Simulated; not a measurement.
# Cost against accuracy in the optics of PdS2 (model structure)

Aim: to see which settings the spectrum of PdS2 (model structure) depends on, and what each costs. The cell was made here by substitution or stacking, whether or not such a phase is known.

Program: an electronic-structure code. Level of theory: DFT, PBE, plane-wave PAW, default files, scalar-relativistic, independent-particle optical response without local fields. Results are calculated unless marked as measured.

## Step 1: The starting structure

The cell holds 3 atoms: 1 Pd and 2 S. Cell: a = 3.658 Å, b = 6.337 Å, c = 28.260 Å, α = 90.0°, β = 90.0°, γ = 30.0°. All Ni replaced by Pd in a single layer of NiS2. Vacuum lies along c. The height across the vacuum is the one that the program set for its solve, not the one typed.

## Step 2: Relaxation

Spectra hang on bond lengths, so the cell is first brought to its minimum.

This step: DFT, PBE, plane-wave PAW, default files, scalar-relativistic, relaxation.

input.yaml

```yaml
crystal:
  lattice:
    - [3.65838232, 0.0, 0.0]
    - [5.48757347, 3.16825202, 0.0]
    - [0.0, 0.0, 18.1434411]
  atoms:
    - { symbol: Pd, position: [0.0, 0.0, 0.5] }
    - { symbol: S, position: [0.0, 0.33333333, 0.56145684] }
    - { symbol: S, position: [0.0, 0.33333333, 0.43854316] }
  periodic: [true, true, false]
kpoints:
  mp_grid: { grid: [14, 14, 1] }
scf:
  occupations: { method: fermi_dirac, width: 0.05 }
hamiltonian:
  xc: pbe
  pseudopotentials: { kind: paw }
output:
  forces: true
  stress: true
relax:
  f_tol: 0.02
  max_steps: 50
  cell: {}
```

Command:

```bash
$ dft run input.yaml --threads 4 --pin off --max-ram 8192MiB --backend cpu --events-out ev --progress --plain --runs-dir out
```

Numbers of over 12 decimals in the logs are rounded to 6 here.

What it wrote:

```text
[...]
F+E_penalty+E_count = -8776.77105586 eV   max|allowed force component| = 1.050e-2 eV/Å   (the final SCF, on the basis selected at the relaxed cell)
  cell:  # Å, volume = 373.3306 Å³
    - [3.905658, 6.1637420686545866e-9, 0]
    - [5.858487, 3.382399, 0]
    - [0, 0, 28.260154]
  atoms:
    - { symbol: Pd, position: [0, -6.167905696957425e-17, 0.321007] }
    - { symbol: S, position: [-1.1102230246251565e-16, 0.333333, 0.357835] }
    - { symbol: S, position: [-1.1102230246251565e-16, 0.333333, 0.284180] }
[key lines of the parts left out:]
SCF converged after 7 iterations
Free energy (F): -8776.771056 eV
Fermi energy:    -4.154678 eV
P = ½ c Tr σ = 0.0412 N/m
```

Run time: 20 s. Hardware: 4 threads of AMD EPYC 7R43, shared host; peak memory 0.73 GiB.

With the open boundary the program solves in a cell lengthened to 28.3 Å along the normal; volumes below are of that cell.

The steps of the relaxation:

```csv
step,energy less that of the first step (eV),largest force component (eV/Å),volume (Å³)
1,0.0000,0.1497,327.55
2,-0.1578,0.4976,345.78
3,-0.0543,3.1774,379.40
4,-0.2445,0.4540,361.91
5,-0.2698,0.0162,372.17
6,-0.2699,0.0100,373.33
7*,-0.2718,0.0105,373.33
```

Relaxation steps marked * repeat the geometry before them on a plane-wave basis chosen anew for their cell, so energy and pressure can jump there. Relaxation step 3 was tried and not accepted.

The run keeps the 12 symmetry operations that it works with, so distortions that break them were not tested.

```csv
cell as run,before,after,change
a (Å),3.658,3.906,+6.8 %
b (Å),6.337,6.765,+6.8 %
```

The atoms that moved most (Å, along periodic axes as changes of fractional coordinates times the final cell, across vacuum about the mean position):

```csv
atom,dx,dy,dz,length
S2,0.000,0.000,-0.074,0.074
S3,0.000,0.000,0.074,0.074
```

Final coordinates:

```xyz
3
Lattice="3.9057 0.0000 0.0000 5.8585 3.3824 0.0000 0.0000 0.0000 28.2602" Properties=species:S:1:pos:R:3
Pd    0.0000    0.0000    9.0717
S     1.9528    1.1275   10.1125
S     1.9528    1.1275    8.0310
```

The relaxation ends with a largest force component of 0.010 eV/Å.

## Step 3: Spectrum

With the density converged, the vertical transitions are summed over the zone.

This step: DFT, PBE, plane-wave PAW, default files, scalar-relativistic, independent-particle optical response without local fields.

input.yaml

```yaml
crystal:
  lattice:
    - [3.9056581459, 6.2e-09, 0.0]
    - [5.8584872135, 3.3823991821, 0.0]
    - [0.0, 0.0, 17.08]
  atoms:
    - { symbol: Pd, position: [0.0, 0.0, 0.5] }
    - { symbol: S, position: [0.0, 0.3333333333, 0.5609341307] }
    - { symbol: S, position: [0.0, 0.3333333333, 0.4390658693] }
kpoints:
  mp_grid: { grid: [18, 18, 1] }
scf:
  occupations: { method: fermi_dirac, width: 0.05 }
hamiltonian:
  xc: pbe
  pseudopotentials: { kind: paw }
output:
  optics:
    e_range: [0, 20]
    de: 0.05
    sigma: 0.15
    drude_damping: 0.05
    nscf_kmesh: { grid: [33, 33, 1] }
    bands: { spectra_wanted_up_to: 20 }
```

What it wrote:

```text
[...]
Crystal: 3 atoms, lattice volume = 225.635 Å³
Basis set: ecut = 420 eV, 4485 PW (Γ)
Bands: 19, of which v1, the nominal top of the filled ones, is band 15 counted from 1 (14 counted from 0)
[...]
k-points: 37 of 324 (time reversal used)
[...]
SCF 1 converged in 9 iterations: F = -8776.771018 eV  dr2 = 6.08e-13
[...]
SCF converged after 9 iterations
Free energy (F): -8776.771018 eV
[...]
Fermi energy:    -0.609110 eV
[...]
(head of the table of spectra)
# intraband_term = drude
# n_periodic_directions = 2
# eps1_interband_at_0(xx yy zz xy xz yz) = 23.130808 23.130808 2.689915 -0.000000 0.000000 0.000000
# eps1_interband_at_0_completed(xx yy zz) = 23.152990 23.152990 2.711712
# k_sum = mesh_cells
# eps2_relative_error = 0.0002
# drude_weight_relative_error = 0.0071
# eps1_interband_at_0_relative_error = 0.0037
# f_sum_interband_n_eff(xx yy zz) = 18.455579 18.455579 18.755860
# f_sum_interband_n_eff_momentum_only(xx yy zz) = 18.991876 18.991876 19.139760
# fermi_ev = -0.609070
# fermi_mp_grid = 33 33 1
# fermi_mp_shift = 0 0 0
# occupation_method = fermi_dirac
# smearing_width_ev = 5e-2
# drude_damping_ev = 5e-2
# drude_plasma_energy_squared_ev2(xx yy zz xy xz yz) = 0.389709 0.389709 0.000000 0.000000 0.000000 0.000000
# drude_plasma_energy_ev(xx yy zz) = 0.624267 0.624267 0.000000
# f_sum_intraband_n_eff(xx yy zz) = 0.063772 0.063772 0.000000
# f_sum_n_eff(xx yy zz) = 18.519351 18.519351 18.755860 of n_electrons = 30.000000
```

Run time: 2.1 min. Hardware: 4 threads; peak memory 2.6 GiB.

Numbers from this step:

| Property | Result |
| --- | --- |
| strongest absorbance peak | 9.216 eV |
| peak absorbance | 15.15 % |
| bands summed | 98 |
| spectra valid up to | 27.67 eV |
| program's estimate of the k-sum error in Im epsilon | 0.02 % |
| electrons in the f-sum | 18.52 |

The absorbance of the free sheet, E ∥ x or y has structure finer than the step of the table below, so its rows give means over 0.5 eV, whole bins alone (the curve runs from 0.3 to 20 eV). Peaks (eV: height): 2.30: 11.2, 5.80: 6.96, 6.55: 9.60, 9.20: 15.1, 11.35: 9.79, 12.45: 9.93, 13.15: 7.74.

Table of absorbance of the free sheet, E ∥ x or y by photon energy; means over each step:

photon energy (eV), absorbance of the free sheet, E ∥ x or y (%) and a bar from the least value:
```
      1.0        3.3 #####
      1.5        4.7 ##########
      2.0        7.7 ###################
      2.5        7.8 ###################
      3.0        1.9 #
      3.5        1.6 
      4.0        4.8 ##########
      4.5        4.3 #########
      5.0        3.4 ######
      5.5        5.3 ############
      6.0        5.5 ############
      6.5        7.9 ####################
      7.0        7.6 ###################
      7.5        6.7 ################
      8.0        6.6 ################
      8.5        7.9 ####################
      9.0       11.0 #############################
      9.5       11.1 ##############################
     10.0        8.3 #####################
     10.5        7.6 ###################
     11.0        8.6 ######################
     11.5        8.4 #####################
     12.0        7.2 #################
     12.5        8.4 #####################
     13.0        6.8 ################
     13.5        7.4 ##################
     14.0        5.6 #############
     14.5        4.1 ########
     15.0        5.9 ##############
     15.5        4.8 ##########
     16.0        3.7 #######
     16.5        3.1 #####
     17.0        2.9 ####
     17.5        3.1 #####
     18.0        2.7 ###
     18.5        2.5 ###
     19.0        2.8 ####
     19.5        1.9 #
```

## Step 4: Spin-orbit coupling

Does spin-orbit coupling matter here? It needs spinor wave functions, so it costs several times more.

This step: DFT, PBE, plane-wave PAW, default files, with spin-orbit coupling, independent-particle optical response without local fields.

input.yaml: that of step 3 with these lines changed.

```diff
@@ -15,3 +15,6 @@
   xc: pbe
-  pseudopotentials: { kind: paw }
+  pseudopotentials: { kind: paw_fr }
+magnetization:
+  noncollinear: true
+  spin_orbit: true
 output:
```

What it wrote:

```text
[...]
Crystal: 3 atoms, lattice volume = 225.635 Å³
Basis set: ecut = 420 eV, 4485 PW (Γ)
Bands: 38, of which v1, the nominal top of the filled ones, is band 30 counted from 1 (29 counted from 0)
[...]
k-points: 37 of 324 (time reversal used)
[...]
SCF 1 converged in 10 iterations: F = -8778.849382 eV  dr2 = 2.19e-12
[...]
SCF converged after 10 iterations
Magnetization: |M| = 0.0000 μB,  M = (+0.0000, +0.0000, +0.0000) μB
[...]
Free energy (F): -8778.849382 eV
[...]
Fermi energy:    -0.587544 eV
[...]
(head of the table of spectra)
# intraband_term = drude
# n_periodic_directions = 2
[...]
# eps1_interband_at_0_completed(xx yy zz) = 23.192847 23.192847 2.686732
# k_sum = mesh_cells
# eps2_relative_error = 0.0001
# drude_weight_relative_error = 0.0056
# eps1_interband_at_0_relative_error = 0.0037
# f_sum_interband_n_eff(xx yy zz) = 18.437396 18.437396 18.723819
# f_sum_interband_n_eff_momentum_only(xx yy zz) = 18.988833 18.988833 19.128797
# fermi_ev = -0.587306
# fermi_mp_grid = 33 33 1
# fermi_mp_shift = 0 0 0
# occupation_method = fermi_dirac
# smearing_width_ev = 5e-2
# drude_damping_ev = 5e-2
[...]
# drude_plasma_energy_ev(xx yy zz) = 0.555923 0.555923 0.000000
# f_sum_intraband_n_eff(xx yy zz) = 0.050573 0.050573 0.000000
# f_sum_n_eff(xx yy zz) = 18.487970 18.487970 18.723819 of n_electrons = 30.000000
```

The job ended after 24 min (4 threads; peak memory 6.6 GiB; 70 min of CPU time).

Read-outs, printed or worked out from the files:

- strongest absorbance peak: 9.223 eV
- peak absorbance: 15.14 %
- bands summed: 195
- spectra valid up to: 27.58 eV
- program's estimate of the k-sum error in Im epsilon: 0.01 %
- electrons in the f-sum: 18.49

The gap is so small that the smearing puts carriers across it; at a true gap they would be absent, and excitons are missing too.

The absorbance of the free sheet has structure finer than the step of the table below, so its rows give means over 0.5 eV, whole bins alone (the curve runs from 0.3 to 20 eV). Peaks (eV: height): base run 2.30: 11.2, 5.80: 6.96, 6.55: 9.60, 9.20: 15.1, 11.35: 9.79, 12.45: 9.93, 13.15: 7.74; spin-orbit coupling 2.30: 11.2, 5.75: 6.96, 6.60: 9.24, 9.20: 15.1, 11.35: 9.73, 12.45: 9.88, 13.10: 7.70.

The runs together. Absorbance of the free sheet against photon energy; means over each step:

```csv
photon energy (eV),base run (%),spin-orbit coupling (%)
1.0,3.29,3.34
1.5,4.68,4.66
2.0,7.74,7.84
2.5,7.81,7.58
3.0,1.92,1.90
3.5,1.62,1.92
4.0,4.77,4.16
4.5,4.35,4.65
5.0,3.38,3.43
5.5,5.35,5.41
6.0,5.51,5.49
6.5,7.94,7.81
7.0,7.59,7.68
7.5,6.71,6.64
8.0,6.65,6.86
8.5,7.92,7.82
9.0,11.0,10.9
9.5,11.1,11.2
10.0,8.28,8.33
10.5,7.61,7.55
11.0,8.58,8.58
11.5,8.44,8.47
12.0,7.17,7.10
12.5,8.42,8.44
13.0,6.78,6.82
13.5,7.35,7.26
14.0,5.62,5.70
14.5,4.15,4.11
15.0,5.93,5.84
15.5,4.79,4.88
16.0,3.75,3.71
16.5,3.14,3.20
17.0,2.95,2.92
17.5,3.06,3.04
18.0,2.66,2.72
18.5,2.51,2.51
19.0,2.79,2.76
19.5,1.87,1.89
```

The strongest peak stays at 9.22 eV, at 11 times the base run's time.

## Step 5: One more variant

In this try the input is made faulty on purpose, to show what that does.

This step: DFT, PBE, plane-wave PAW, default files, scalar-relativistic, independent-particle optical response without local fields.

input.yaml, the sections that differ from step 4:

```yaml
scf:
  occupations: { method: fermi_dirac, width: 0.05 }
  max_iter: 60
hamiltonian:
  xc: pbe
  pseudopotentials: { kind: paw }
output:
  optics:
    e_range: [0, 20]
    de: 0.05
    sigma: 1.5
    drude_damping: 0.05
    nscf_kmesh: { grid: [33, 33, 1] }
    bands: { spectra_wanted_up_to: 20 }
# crystal, kpoints: as in step 4
# magnetization: removed
```

What it wrote:

```text
[...]
Crystal: 3 atoms, lattice volume = 225.635 Å³
Basis set: ecut = 420 eV, 4485 PW (Γ)
Bands: 19, of which v1, the nominal top of the filled ones, is band 15 counted from 1 (14 counted from 0)
Symmetry: 12 space group operations
[...]
k-points: 37 of 324 (time reversal used)
[...]
SCF iter   1: F=—  HF=-8776.780151 eV  |F-HF|=—  |Δ(HF+E_count)|=         —  Δρ=5.43e-3  dr2=1.04e-1  ethr=1.77e-3  ⟨swp⟩=8.8  Hψ=4467  notcnv=0
[...]
SCF iter   9: F=-8776.771018 eV  HF=-8776.771018 eV  |F-HF|=1.82e-11  |Δ(HF+E_count)|=  4.11e-10  Δρ=1.72e-8  dr2=6.08e-13  ethr=1.00e-12  ⟨swp⟩=5.2  Hψ=2354  notcnv=0
SCF 1 converged in 9 iterations: F = -8776.771018 eV  dr2 = 6.08e-13
[...]
NSCF: frozen V_eff on 108 k-points
WARN: output.optics: on 2 of the rows wanted, those up to 20.000 eV, the energy-loss function is not bounded in the bands left out, and is left empty along some axis. In full: what the bands over the 123 summed would add to eps1, eps2 and the energy-loss function is held between a lower and an upper bound (4 Lanczos steps). eps1, eps2 and their loss function (loss_summed_bands) are given on every row as the summed ba [...]
SCF converged after 9 iterations
Free energy (F): -8776.771018 eV
[...]
Internal energy: -8776.764541 eV  (E = F + TS)
E sigma→0 (E₀):  -8776.767780 eV
Entropy (-TS):   -0.006477 eV (-2.159 meV/atom)
Fermi energy:    -0.609110 eV
[...]
--- Band table (eV; the first three rows and the last of 37) ---
  k-point 0: bands = [... 11 lower, -2.5918, -0.6280, -0.6280, -0.5965, -0.5965, 0.4949, 0.9234, 3.1443]
  k-point 1: bands = [... 11 lower, -2.6083, -0.7877, -0.6936, -0.6699, -0.5693, 0.5235, 1.1031, 3.1800]
  k-point 2: bands = [... 11 lower, -2.6608, -1.1422, -0.8769, -0.8660, -0.4928, 0.6069, 1.5145, 3.2860]
  k-point 36: bands = [... 11 lower, -3.5007, -3.2519, -3.1473, -2.5510, 0.0410, 1.7450, 5.2721, 5.4330]
```

Elapsed: 3.1 min, on 4 threads; peak memory 2.3 GiB; 12 min of CPU time.

The run finished. A setting was moved off its sound value on purpose, so it serves as a test and not as the result.

The fault put into the input: lines several electronvolts wide (output.optics.sigma = 1.5).

The cure is to go back to the base run's input.

The strongest peak goes from 9.22 to 9.64 eV, at 1.5 times the base run's time. The lines are 1.5 eV wide here and 0.15 eV there, which moves peaks by itself.

The absorbance of the free sheet has structure finer than the step of the table below, so its rows give means over 0.5 eV, whole bins alone (the curve runs from 0.3 to 20 eV). Peaks (eV: height): sound run 2.30: 11.2, 5.80: 6.96, 6.55: 9.60, 9.20: 15.1, 11.35: 9.79, 12.45: 9.93, 13.15: 7.74; this run 2.50: 5.80, 9.65: 9.16.

The runs together. Absorbance of the free sheet against photon energy; means over each step:

```csv
photon energy (eV),sound run (%),this run (%)
1.0,3.29,2.40
1.5,4.68,4.16
2.0,7.74,5.37
2.5,7.81,5.77
3.0,1.92,5.51
3.5,1.62,4.97
4.0,4.77,4.56
4.5,4.35,4.49
5.0,3.38,4.77
5.5,5.35,5.27
6.0,5.51,5.88
6.5,7.94,6.47
7.0,7.59,6.99
7.5,6.71,7.45
8.0,6.65,7.94
8.5,7.92,8.46
9.0,11.0,8.92
9.5,11.1,9.14
10.0,8.28,9.08
10.5,7.61,8.82
11.0,8.58,8.50
11.5,8.44,8.19
12.0,7.17,7.89
12.5,8.42,7.56
13.0,6.78,7.15
13.5,7.35,6.66
14.0,5.62,6.12
14.5,4.15,5.59
15.0,5.93,5.08
15.5,4.79,4.60
16.0,3.75,4.13
16.5,3.14,3.69
17.0,2.95,3.32
17.5,3.06,3.03
18.0,2.66,2.80
18.5,2.51,2.60
19.0,2.79,2.39
19.5,1.87,2.20
```

## Step 6: Functional PBEsol

Another local or semilocal functional on the same cell shows how much of the result is the choice of functional.

This step: DFT, PBEsol, plane-wave PAW, default files, scalar-relativistic, independent-particle optical response without local fields.

input.yaml: that of step 5 with these lines changed.

```diff
@@ -13,5 +13,4 @@
   occupations: { method: fermi_dirac, width: 0.05 }
-  max_iter: 60
 hamiltonian:
-  xc: pbe
+  xc: pbesol
   pseudopotentials: { kind: paw }
@@ -21,3 +20,3 @@
     de: 0.05
-    sigma: 1.5
+    sigma: 0.15
     drude_damping: 0.05
```

What it wrote:

```text
[...]
Crystal: 3 atoms, lattice volume = 225.635 Å³
Basis set: ecut = 420 eV, 4485 PW (Γ)
Bands: 19, of which v1, the nominal top of the filled ones, is band 15 counted from 1 (14 counted from 0)
[...]
k-points: 37 of 324 (time reversal used)
[...]
SCF 1 converged in 9 iterations: F = -8676.239749 eV  dr2 = 4.11e-13
[...]
SCF converged after 9 iterations
Free energy (F): -8676.239749 eV
[...]
Fermi energy:    -0.660231 eV
[...]
(head of the table of spectra)
# intraband_term = drude
# n_periodic_directions = 2
[...]
# eps1_interband_at_0_completed(xx yy zz) = 23.247935 23.247935 2.712545
# k_sum = mesh_cells
# eps2_relative_error = 0.0001
# drude_weight_relative_error = 0.0074
# eps1_interband_at_0_relative_error = 0.0037
# f_sum_interband_n_eff(xx yy zz) = 18.538359 18.538359 18.825073
# f_sum_interband_n_eff_momentum_only(xx yy zz) = 19.060897 19.060897 19.196925
# fermi_ev = -0.660279
# fermi_mp_grid = 33 33 1
# fermi_mp_shift = 0 0 0
# occupation_method = fermi_dirac
# smearing_width_ev = 5e-2
# drude_damping_ev = 5e-2
[...]
# drude_plasma_energy_ev(xx yy zz) = 0.617361 0.617361 0.000000
# f_sum_intraband_n_eff(xx yy zz) = 0.062369 0.062369 0.000000
# f_sum_n_eff(xx yy zz) = 18.600729 18.600729 18.825073 of n_electrons = 30.000000
```

Elapsed: 2.4 min, on 4 threads; peak memory 2.6 GiB.

Read-outs, printed or worked out from the files:

| Item | Value |
| --- | --- |
| strongest absorbance peak | 9.126 eV |
| peak absorbance | 15.38 % |
| bands summed | 98 |
| spectra valid up to | 27.68 eV |
| electrons in the f-sum | 18.60 |

The absorbance of the free sheet has structure finer than the step of the table below, so its rows give means over 1 eV, whole bins alone (the curve runs from 0.3 to 20 eV). Peaks (eV: height): base run 2.3: 11.2, 5.8: 6.96, 6.5: 9.60, 9.2: 15.1, 11.3: 9.79, 12.4: 9.93, 13.2: 7.74; functional PBEsol 2.4: 11.4, 5.7: 7.38, 6.5: 9.51, 9.2: 15.3, 11.3: 10.1, 12.4: 10.3, 13.2: 7.65.

The runs together. Absorbance of the free sheet against photon energy; means over each step:

```csv
photon energy (eV),base run (%),functional PBEsol (%)
1,3.35,3.40
2,7.76,7.79
3,2.63,2.83
4,4.20,4.20
5,3.69,3.98
6,5.91,6.45
7,7.77,7.46
8,6.99,7.23
9,10.7,10.8
10,8.39,8.09
11,8.63,8.71
12,7.76,7.82
13,7.08,6.84
14,5.63,5.49
15,5.35,5.26
16,3.81,3.74
17,2.93,2.87
18,2.76,2.77
19,2.54,2.50
```

The strongest peak goes from 9.22 to 9.13 eV, at about the same cost.

[end of part 1 of 2]

[Logs are printed without paths, hosts, clocks, repeated set-up lines and the standing remarks that a program may print on its own settings, such as how far it seeks lower states.]

[Hosts, paths, dates, database ids (printed as entryN), source tags and the programs' standing remarks are cut or masked in the printed files.]
